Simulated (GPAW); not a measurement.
Planning a run of GPAW 26.7.0 on Cs2InAgCl6 (Fm-3m). The input:

```python
import json
import numpy as np
from gpaw.mpi import world
from gpaw.response.g0w0 import G0W0

gw = G0W0('full.gpw',
    filename='gw',
    kpts=[0],
    bands=(43, 47),
    ecut=39,
    nbands=158,
    integrate_gamma='WS',
    ppa=True)
gw.calculate()
res = {mode: {k: v for k, v in r.items() if k != 'sigma_eskwn'}
       for mode, r in gw.all_results.items()}

if world.rank == 0:
    with open('result.json', 'w') as f:
        json.dump(res, f, default=lambda x: x.tolist())
```

```sh
mpirun -n 4 gpaw python run.py
```

The stored states that it reads are on a 4×4×4 mesh. The structure is cubic, space group Fm-3m (No. 225). The conventional cell has a = 10.469 Å, b = 10.469 Å, c = 10.469 Å, α = 90.00°, β = 90.00°, γ = 90.00°. Nearest to Cs lie 12 Cl at 3.70 Å. In has 6 Cl at 2.51 Å nearest. Nearest to Ag lie 6 Cl at 2.72 Å. Nearest to Cl lie 1 In at 2.51 Å and 1 Ag at 2.72 Å and 4 Cs at 3.70 Å. Farther neighbours and most contacts between anions are not listed.

**Question.** Estimate wall time and host memory on 4 MPI ranks of Intel Xeon Platinum 8559C (Emerald Rapids), shared host.

It took 3 min; on shared hardware allow 91 s to 6.1 min. Peak host memory was 5.0 GiB.

The screening grows as filled bands × empty bands × pairs of k points, times the square of the screening basis for the matrix.

[Paths, hosts, dates, memory and timing lines, banners, echoed tables and standing remarks are left out of the program output.]

[Logs are printed without paths, hosts, clocks, repeated set-up lines and the standing remarks that a program may print on its own settings, such as how far it seeks lower states.]

[Runs of the session that timed out or met a known fault of the program may be left out.]

[Hosts, paths, dates, database ids (printed as entryN), source tags and the programs' standing remarks are cut or masked in the printed files.]
